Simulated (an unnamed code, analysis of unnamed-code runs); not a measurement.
# SrCd2P2(001): segregation of V_Cd, part 3 of 3

How does the energy of V_Cd change with depth under the (001) face of SrCd2P2? Model: a cell of 40 host atoms with 1 Cd taken out, a symmetric slab with vacuum.

unnamed code; plane-wave PAW DFT, PBEsol; a slab with vacuum, neutral defects.

So far. Step 2 (The clean slab): On a dense mesh the slab's energy differs by 17 meV an atom, so the supercells take one more k-point along each vector. Step 3 (Does the supercell reconstruct?): Atoms end at most 0.03 Å from the small cell's positions, so the small cell's structure is at least a local minimum.

### Step 5. Energies and states

Level of this step: plane-wave PAW DFT, PBEsol, periodic cell with vacuum; single point of a neutral defect in a slab on the structure relaxed with PBEsol (unnamed code).

Single points on the relaxed structures give the energies, all at one sampling, and show where the defect's states lie.

layer2_M0.point.pbesol/input.yaml

```yaml
crystal:
  lattice:
    - [8.719044, 0.0, 0.0]
    - [4.359522, 7.550914, 0.0]
    - [0.0, 0.0, 26.0]
  atoms:
    - { symbol: Sr, position: [0.00071652, -0.00046225, 0.36415325] }
    - { symbol: Sr, position: [-0.00559823, 0.00287204, 0.63314878] }
[... 6 atom lines left out ...]
    - { symbol: P, position: [0.33147582, 0.33431221, 0.56693255] }
[... 14 atom lines left out ...]
    - { symbol: Cd, position: [0.82245487, 0.3224744, 0.46690314] }
[... 2 atom lines left out ...]
    - { symbol: P, position: [0.66657146, 0.1666048, 0.42703206] }
    - { symbol: P, position: [0.83368244, 0.33436155, 0.56691469] }
[... 4 atom lines left out ...]
    - { symbol: Cd, position: [0.82246219, 0.85478738, 0.46687623] }
[... 4 atom lines left out ...]
    - { symbol: P, position: [0.83374261, 0.83198353, 0.56691863] }
    - { symbol: P, position: [0.66589915, 0.66715414, 0.70836026] }
basis:
  ecutwfc: 420
  xc_grid: 2
hamiltonian:
  xc: pbesol
kpoints:
  mp_grid: { grid: [3, 3, 1] }
scf:
  occupations: { method: fermi_dirac, width: 0.01 }
  max_iter: 80
output:
  forces: true
  eigenvalues: true
  eigenstates: { localisation: true }
  populations: true
  write_density: true
  write_potential: true
  volumetric_format: npy
checkpoint:
  write: "../layer2_M0.point.pbesol.run"
  compress: false
  write_wavefunctions: false
  write_every: 100000
```

On the command line:

```sh
$ dft run input.yaml --threads 8 --pin off --max-ram 18841MiB --backend cpu --events-out ev --progress --plain --runs-dir out
```

Numbers of over 12 decimals in the logs are rounded to 6 here.

The log of the run:

```text
[...]
Crystal: 39 atoms, lattice volume = 1711.756 Å³
Basis set: ecut = 420 eV, 33549 PW (Γ), exchange–correlation on 120×120×360 points (8 copies of the dense FFT grid, shifted against one another)
Bands: 276, of which v1, the nominal top of the filled ones, is band 230 counted from 1 (229 counted from 0)
Symmetry: 1 space group operations
[...]
k-points: 5 of 9 (time reversal used)
[...]
SCF iter   1: F=—  HF=-162557.307387 eV  |F-HF|=—  |Δ(HF+E_count)|=         —  Δρ=4.71e-3  dr2=1.21e0  ethr=1.77e-3  ⟨swp⟩=11.0  Hψ=7562  notcnv=0  defer=120
[...]
SCF iter  12: F=-162557.129209 eV  HF=-162557.129209 eV  |F-HF|=6.71e-8  |Δ(HF+E_count)|=   8.22e-8  Δρ=1.13e-6  dr2=8.99e-8  ethr=2.17e-11  ⟨swp⟩=29.0  Hψ=16184  notcnv=0
SCF 1 converged in 12 iterations: F = -162557.129209 eV  dr2 = 8.99e-8
[...]
WARN: The output density's exchange-correlation potential varies sharply where the density is thin. Do not read a vacuum level from v_tot or v_xc, or from such a field of the output density. [...]
SCF converged after 12 iterations
Free energy (F): -162557.129209 eV
[...]
Internal energy: -162557.123173 eV  (E = F + TS)
E sigma→0 (E₀):  -162557.126191 eV
Entropy (-TS):   -0.006036 eV (-0.155 meV/atom)
Fermi energy:    2.713537 eV
[...]
--- Forces (eV/Å), atoms counted from 1 ---
  atom   1  Sr    -0.00069714     0.00064249     0.00492110
  atom   2  Sr    -0.00078765     0.00018283    -0.00125989
  [... 1 atom left out ...]
  atom   4  Cd    -0.00004088     0.00004860    -0.00069231
  [... 4 atoms left out ...]
  atom   9  P      0.00042713    -0.00131249    -0.00306416
  [... 12 atoms left out ...]
  atom  22  Sr    -0.00002435     0.00094806    -0.00168137
  [... 1 atom left out ...]
  atom  24  Cd    -0.00192529     0.00136620    -0.00028356
  [... 2 atoms left out ...]
  atom  27  P     -0.00165988     0.00040413    -0.00366076
  atom  28  P     -0.00072878    -0.00151577    -0.00151789
  [... 2 atoms left out ...]
  atom  31  Sr     0.00108097    -0.00063784    -0.00219152
  [... 1 atom left out ...]
  atom  33  Cd    -0.00102695     0.00133320     0.00036982
  [... 4 atoms left out ...]
  atom  38  P      0.00043873     0.00312996    -0.00331492
  [... 1 atom left out ...]
  max |Σ_I F_I| component: 1.22e-5 eV/Å
--- Band table (eV; the first three rows and the last of 5) ---
[...]
[... further k-points left out ...]
--- Löwdin populations: 39 sites ---
  site symbol       q [e]
     0     Sr      8.4812
     1     Sr      8.4749
  [... 1 atom left out ...]
     3     Cd     18.8283
  [... 4 atoms left out ...]
     8      P      6.4089
  [... 12 atoms left out ...]
    21     Sr      8.4748
  [... 1 atom left out ...]
    23     Cd     18.8282
  [... 2 atoms left out ...]
    26      P      6.4588
    27      P      6.4086
  [... 2 atoms left out ...]
    30     Sr      8.4749
  [... 1 atom left out ...]
    32     Cd     18.8283
  [... 4 atoms left out ...]
    37      P      6.4087
  [... 1 atom left out ...]
  spilling = 0.012832 (of n_electrons = 460.000000)
```

The job ended after 98 s (8 threads of Arm Neoverse V2, shared host; peak memory 9 GiB; 13 min of CPU time).

From eigenstates.tsv, first k-point; energies on the run's zero. The participation number counts the atoms that a state is spread over, of 39; bands count from 0.

```
spin  band  energy (eV)  occupation  participation  largest share on  share
both   221        2.140        2.00           11.6               P37   0.13
both   222        2.242        2.00           14.3               P37   0.16
both   223        2.243        2.00           14.3                P8   0.17
both   224        2.360        2.00           25.0               P27   0.07
both   225        2.361        2.00           15.5                P9   0.13
both   226        2.361        2.00           15.0               P28   0.16
both   227        2.794        0.00           20.1                P7   0.09
both   228        2.794        0.00           20.1               P36   0.09
both   229        3.043        0.00           20.2                P9   0.12
both   230        3.043        0.00           20.2               P28   0.11
both   231        3.760        0.00           28.0               Cd3   0.05
```

Löwdin populations of the atoms near the centre, and their excess over far atoms of the same element, which can also hold differences between inequivalent host sites (the log counts sites from 0):

```
atom  distance from the centre (Å)  electrons  excess
 P38                          2.64      6.409  -0.063
 P28                          2.64      6.409  -0.064
  P9                          2.65      6.409  -0.063
 P27                          2.87      6.459  -0.013
Cd24                          2.98     18.828  -0.035
Cd33                          2.98     18.828  -0.035
 Cd4                          2.98     18.828  -0.035
 Sr2                          3.51      8.475  -0.011
```

Electrostatic potential energy in the ca plane at fractional y = 0.167, through the centre, with atoms of Cd and P within 0.45 Å of it. With pseudopotentials it is smooth inside the atoms' cores, unlike the true potential.

Ten even steps from '0' (-44 eV) to '9' (8 eV), each cell a mean:
```
99999999888899999999999999998888999999999999
99999999888889998889999999988888999889999999
99999999888899998889999999988888999989999999
99999999988999999899999999998889999999999999
99877899999998888999999999999999988889999999
97545689999986447899999999999999874468999999
85433479999971003899999999999999820027999999
85322479999960001799999999999999710006999999
86433579999972003899999999999999830027999999
98655789999987557999999999999999975578999999
99888899999999889999999999999999998899999999
99999999988899999899999999998889999999999999
99999999888889998889999999988888999989999999
99999999888889998889999999988888999889999999
99999999988899999999999999998888999999999999
99988999999999999999998899999999999999999999
98766799999998767899876678999999986689999999
86434589999986213798643458999999841148999999
85323479999983000588532347999999710017999999
85323479999983000588532347999999710017999999
86444689999986214798754458999999852258999999
98767899999998878999876789999999987789999999
99999999998999999999999999999899999999999999
```
Columns run along c (16.0 Å, from fractional 0.23 to 0.85 of the cell; values clipped at the 3rd and 97th percentile), rows up along a (8.7 Å). Atoms in or near the plane, at fractional coordinates: Cd at (0.27, 0.17), Cd at (0.54, 0.16), P at (0.43, 0.17), P at (0.71, 0.17), Cd at (0.27, 0.67), P at (0.43, 0.67), P at (0.71, 0.67).

Valence density in the ca plane at fractional y = 0.167, through the centre, with atoms of Cd and P within 0.45 Å of it. It is the smooth field of the valence electrons, not physical close to the nuclei.

Ten steps, logarithmic in the rise over the least value, from '0' (0 e/Å³) to '9' (21 e/Å³), each cell a mean:
```
00011110000000011110001111111100001111000000
00011111111000011111000111111110001111000000
00011111011000011111000111111110001111000000
00111110000001111110000001000000011111000000
01122110000011221110000000000000112211000000
02465310000122222110000000000001122221100000
14798621000123222210000000000001232222100000
14899631000122112210000000000001231122100000
13788520000123222210000000000001232222100000
02454310000112222110000000000001122221100000
00122110000011111110000000000000111211000000
00011110000000111110000011000000011111000000
00011111011000011111000111111110001111000000
00011111111000011111000111111110001111000000
00011110000000011110001111100000001111000000
00111110000001111110011111000000111111000000
01343210000012222111134321000001122221000000
13677410000112222211367742000001222222100000
15899620000123212222489963100001221122100000
15899620000123212222479962100001231122100000
13576410000112222211357642000001222222100000
01233110000011222111123321000000122221000000
00111110000001111110011111000000011111000000
```
Columns run along c (16.0 Å, from fractional 0.23 to 0.85 of the cell), rows up along a (8.7 Å). Atoms in or near the plane, at fractional coordinates: Cd at (0.27, 0.17), Cd at (0.54, 0.16), P at (0.43, 0.17), P at (0.71, 0.17), Cd at (0.27, 0.67), P at (0.43, 0.67), P at (0.71, 0.67).

Against the clean slab and Cd (hcp):

```
layer  depth (Å)  total moment (μB)  formation energy (eV)  against the deepest layer (eV)
    1       0.00                  0                   2.41                            0.12
    1       0.00                  2                   2.51                            0.22
    2       4.98                  0                   2.29                            0.00
    2       4.98                  2                   2.42                            0.13
```

### Step 6. Outcome

| Item | Value |
| --- | --- |
| highest less deepest of the layers obtained (PBEsol) | 0.12 eV |
| layer of the lowest energy (PBEsol) | 2 |

In words: Under PBEsol V_Cd is 0.12 eV higher in layer 1 than in layer 2, 5.0 Å down, so of the sites run the one at the surface is the less favoured. The clean slab's gap at this sampling is 0.75 eV. Limits: neutral states alone; one site a layer, which need not be the same crystallographic site in every layer, at most four layers; one defect on one side of the slab, 8.7 Å from its images and with no dipole correction; the deepest layer of so thin a slab is not yet bulk, and the thickness was not varied; the in-plane lattice is the database's, not relaxed here; no adsorbates, no temperature.

[Logs are printed without paths, hosts, clocks, repeated set-up lines and the standing remarks that a program may print on its own settings, such as how far it seeks lower states.]

[Hosts, paths, dates, database ids (printed as entryN), source tags and the programs' standing remarks are cut or masked in the printed files.]

[Maps of the electrostatic potential energy from the unnamed code leave out the sawtooth potential of an applied field or a dipole correction, so their vacuum need not be flat.]
